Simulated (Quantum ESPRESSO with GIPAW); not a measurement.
**ScF3: NMR parameters from first principles**

Wanted: NMR shieldings for each site of ScF3.

**The experiment.** The 19F shift is -36 ppm against CFCl3, in “NMR parameters in alkali, alkaline earth and rare earth fluorides from first principle calculations” (2011; arXiv:1105.1645).

Calculated with Quantum ESPRESSO with GIPAW 8.0dev (patched build); DFT, PBEsol, plane-wave PAW (pslibrary 1.0.0 recipes), scalar-relativistic, GIPAW; a patched development version of the program.

This is a report of a sequence of runs, with most program output left out.

## Step 1: Set-up

It takes space group Pm-3m (No. 221, cubic). The conventional cell has a = 4.012 Å, b = 4.012 Å, c = 4.012 Å, α = 90.00°, β = 90.00°, γ = 90.00°. Sc has 6 F at 2.01 Å nearest. F has 2 Sc at 2.01 Å nearest. Farther neighbours and most contacts between anions are not listed.

The cell is an entry of the Crystallography Open Database.

A relaxation of the atoms beforehand (Quantum ESPRESSO with GIPAW) moved none by more than 0.003 Å.

## Step 2: The SCF step

GIPAW is a response on top of the ground state, so the wavefunctions come first. Their errors pass straight into the induced current, hence the tight threshold. No empty states are asked for: the response is solved without them. The mesh has a spacing of 0.40 Å⁻¹ at most. The PAW files were made with ld1.x from the pslibrary 1.0.0 recipes, with GIPAW reconstruction switched on (the recipe of F slightly mended, as the packaged one fails to give a sound file).

Input file scf.in:

```
&control
  calculation = 'scf'
  prefix = 'x'
  outdir = './tmp/'
  pseudo_dir = './'
/
&system
  ibrav = 0
  nat = 4
  ntyp = 2
  ecutwfc = 60
  ecutrho = 410
  nbnd = 16
/
&electrons
  conv_thr = 1.0d-10
  mixing_beta = 0.7
  electron_maxstep = 100
/
ATOMIC_SPECIES
  Sc 44.956 Sc.pbesol-spn-kjpaw_psl.1.0.0-gipaw.UPF
  F 18.998 F.pbesol-n-kjpaw_psl.1.0.0-gipaw.UPF
CELL_PARAMETERS angstrom
  4.01245000 0.00000000 0.00000000
  0.00000000 4.01245000 0.00000000
  0.00000000 0.00000000 4.01245000
ATOMIC_POSITIONS crystal
  Sc 0.00000000 0.00000000 0.00000000
  F 0.00000000 0.00000000 0.50000000
  F 0.00000000 0.50000000 0.00000000
  F 0.50000000 0.00000000 0.00000000
K_POINTS automatic
  4 4 4 1 1 1
```

Launch:

```
> mpirun -np 4 pw.x -nk 4 -in scf.in > scf.out
```

Run time: 12 s. Hardware: 4 MPI ranks of Arm Neoverse V1, shared host; peak memory 0.57 GiB.

It converged in 19 cycles to an estimated accuracy of 3e-11 Ry, on 4 irreducible k-points.

## Step 3: Magnetic response

A uniform field breaks periodicity, so gipaw.x applies it as a wave of small q and takes the limit. It solves for the first-order states, builds the induced current and gets the field at each nucleus by Biot–Savart; the PAW spheres add what the smooth waves miss near the nuclei. pawproj makes the reconstruction use the PAW data sets' own projectors.

Input file nmr.in:

```
&inputgipaw
  job = 'nmr'
  prefix = 'x'
  tmp_dir = './tmp/'
  restart_mode = 'from_scratch'
  verbosity = 'low'
  q_gipaw = 0.01
  spline_ps = .true.
  conv_threshold = 1.0d-11
  use_nmr_macroscopic_shape = .false.
  pawproj(1) = .true.
  pawproj(2) = .true.
/
```

Launch:

```
> mpirun -np 4 gipaw.x -in nmr.in > nmr.out
```

Wall time 31 s (4 MPI ranks); peak memory 0.36 GiB; 2 min of CPU time.

The f-sum rule is met to 0.010 of 30.0 (0.03 %). Converged shieldings require that this miss be small, but a small miss does not prove them.

From the symmetric part of each tensor, with principal values σ11 ≤ σ22 ≤ σ33: σ_iso is their mean, the span is σ33 − σ11 and the skew 3(σ_iso − σ22)/span. (gipaw.x prints an anisotropy in another convention.)

| site | atom no. | atoms in cell | σ_iso (ppm) | span (ppm) | skew |
| --- | --- | --- | --- | --- | --- |
| Sc | 1 | 1 | 837 | 0 | - |
| F | 2 | 3 | 84.2 | 457.3 | 1.00 |

The macroscopic shape term is switched off. For a spherical sample the valence susceptibility of this run would add about 5 ppm to every site, a rough estimate, since the susceptibility converges slowly and lacks part of the PAW terms. Differences within the crystal don't depend on it, but shieldings of different compounds can't be compared to better than a few ppm without it.

Sc sits on cubic site symmetry, where the tensor must be isotropic. An axis of order three or more runs through F, so two principal values coincide and the skew is ±1. In this run the largest span is that of F (site symmetry 4/mmm), with principal values -68.3, -68.3 and 389.0 ppm.

How the isotropic values are made up (ppm). The core part is that of the free atom's core; bare is the current of the smooth valence states; the last two are what the PAW spheres add to the diamagnetic and the paramagnetic current:

```
site    core  bare  reconstruction, dia  reconstruction, para
  Sc  1336.1  28.3                 -9.6                -518.1
   F   305.8  52.3                 43.3                -317.2
```

## Step 4: NMR parameters by site

Covalently bonded atoms count as neighbours within 1.18 times the sum of their radii. Otherwise a cation's neighbours lie within 1.2 times its shortest bond (1.3 for large cations, each anion's radius taken off where they differ), and an anion's are the cations that count it.

| site | atom no. | atoms in cell | surroundings | bonds (Å) | σ_iso (ppm) |
| --- | --- | --- | --- | --- | --- |
| Sc | 1 | 1 | ScF6 | 2.006 | 837 |
| F | 2 | 3 | bound to Sc2 | 2.006 | 84.2 |

Simulated spectrum: 19F MAS at 25 kHz, 14.1 T (565.1 MHz), lines broadened by 2 ppm; the axis counts ppm from the isotropic position of F, as −Δσ; rigid lattice, with dipolar and J couplings left out. Lines over 1.5 % of the strongest (ppm: area): 221.2: 0.05, 177.0: 0.22, 132.7: 0.82, 88.5: 1.00, 44.2: 0.57, 0.0: 0.24, -44.2: 0.32, -88.5: 0.39, -132.7: 0.19, -177.0: 0.39, -221.2: 0.27, -265.4: 0.16, -309.7: 0.07, -353.9: 0.02. Spinning sidebands lie 44.2 ppm apart.

## Step 5: Other settings and structures

Each row names what was changed: another mesh tests the sampling of the zone; another functional shows how far the paramagnetic term hangs on the exchange-correlation form; another cutoff tests the basis.

Changes of σ_iso (ppm) against the run above (PBEsol, cutoffs 60 and 410 Ry, mesh 4×4×4, 2.8 min). Times are CPU times of pw.x and gipaw.x together, on 4 MPI ranks of Arm Neoverse V1, shared host; on a shared host they are rough. A run is marked as doubtful where the f-sum miss passes 0.015 electrons, or that much for each three atoms in larger cells (with Tl, Pb, Hg, Bi or Sn a third of that, or a mesh spacing over 0.26 Å⁻¹), or where the susceptibility is unphysically large.

```
                           run  CPU time  f-sum miss     Sc      F
                    mesh 5×5×5   6.2 min      0.0070   +2.1   +0.8
                           LDA   2.9 min       0.011  -20.8  -13.1
cutoffs 40 and 410 Ry (marked)      94 s       0.084   -0.3   +0.1
           mesh 3×3×3 (marked)     3 min        0.11  -11.5   -5.4
                      Wu-Cohen   3.6 min       0.011   -2.6   -0.8
```

The largest move is -20.8 ppm, on Sc, from LDA.

## Step 6: A bad input

One more run, with a slip of the kind that is easily made.

scf.in: that of step 2 with these lines changed.

```diff
@@ -10,4 +10,4 @@
   ntyp = 2
-  ecutwfc = 60
-  ecutrho = 410
+  ecutwfc = 35
+  ecutrho = 70
   nbnd = 16
```

Launch:

```
> mpirun -np 4 pw.x -nk 4 -in scf.in > scf.out
```

This SCF reached its threshold; then the response:

nmr.in is that of step 3.

Launch:

```
> mpirun -np 4 gipaw.x -in nmr.in > nmr.out
```

Wall time 11 s (4 MPI ranks); peak memory 0.23 GiB; 42 s of CPU time.

The run ends without an error, but the fault (a lowered wave cutoff with a density cutoff of only 2 times it) moves σ_iso of F by +16.0 ppm (both without the shape term); the f-sum rule is missed by 0.20 electrons. Its numbers are not to be used. The smooth density needs four times the wave cutoff, and augmentation charges more.

## Step 7: Comparison with the measured values

Without a fitted line the measured shift still tests the calculation: for an exact theory σ + δ is one number for all compounds of a nucleus, up to the shape term, which is left out of σ and differs by some ppm between compounds.

```
nucleus, site  σ_iso (ppm)  measured δ (ppm)  σ + δ (ppm)  σ + δ of other compounds, same level
       19F, F         84.2               -36         48.2                             CaF2 95.3
```

## Step 8: Summary of results

```
19F shielding without shape term  : 84.2 ppm
45Sc shielding without shape term : 837 ppm
```

What this shows: 19F has one site (bound to Sc2), with isotropic shielding 84.2 ppm (shape term left out). A shift needs a reference, δ = σ_ref − σ, fixed on measured compounds; for 19F of this kind at this level too few were at hand, or they scattered too widely about a line, so none is given. For 19F, σ + δ is 48.2 ppm here and 95.3 ppm in CaF2: with that reference and slope one the shift would be off by +47.1 ppm. Going to mesh 5×5×5 changes no isotropic shielding by more than 2.2 ppm, a first measure of the error left in that respect. A higher cutoff was not carried through on these files. The largest change with the functional is 20.8 ppm in absolute shielding; part of that drops out once each functional has its own reference line. Semilocal functionals place the empty 3d states of Sc too low, which is known to deshield neighbouring F too much. This build of gipaw.x prints that it is not audited and that its numbers are no references by themselves. It also reports spline_ps as false although the input sets it; why was not traced.

[Logs are printed without paths, hosts, clocks, repeated set-up lines and the standing remarks that a program may print on its own settings, such as how far it seeks lower states.]

[Hosts, paths, dates, database ids (printed as entryN), source tags and the programs' standing remarks are cut or masked in the printed files.]

[Where no reference line passes its bar on scatter, no shift is given, so a measured shift of this compound may stand uncompared.]
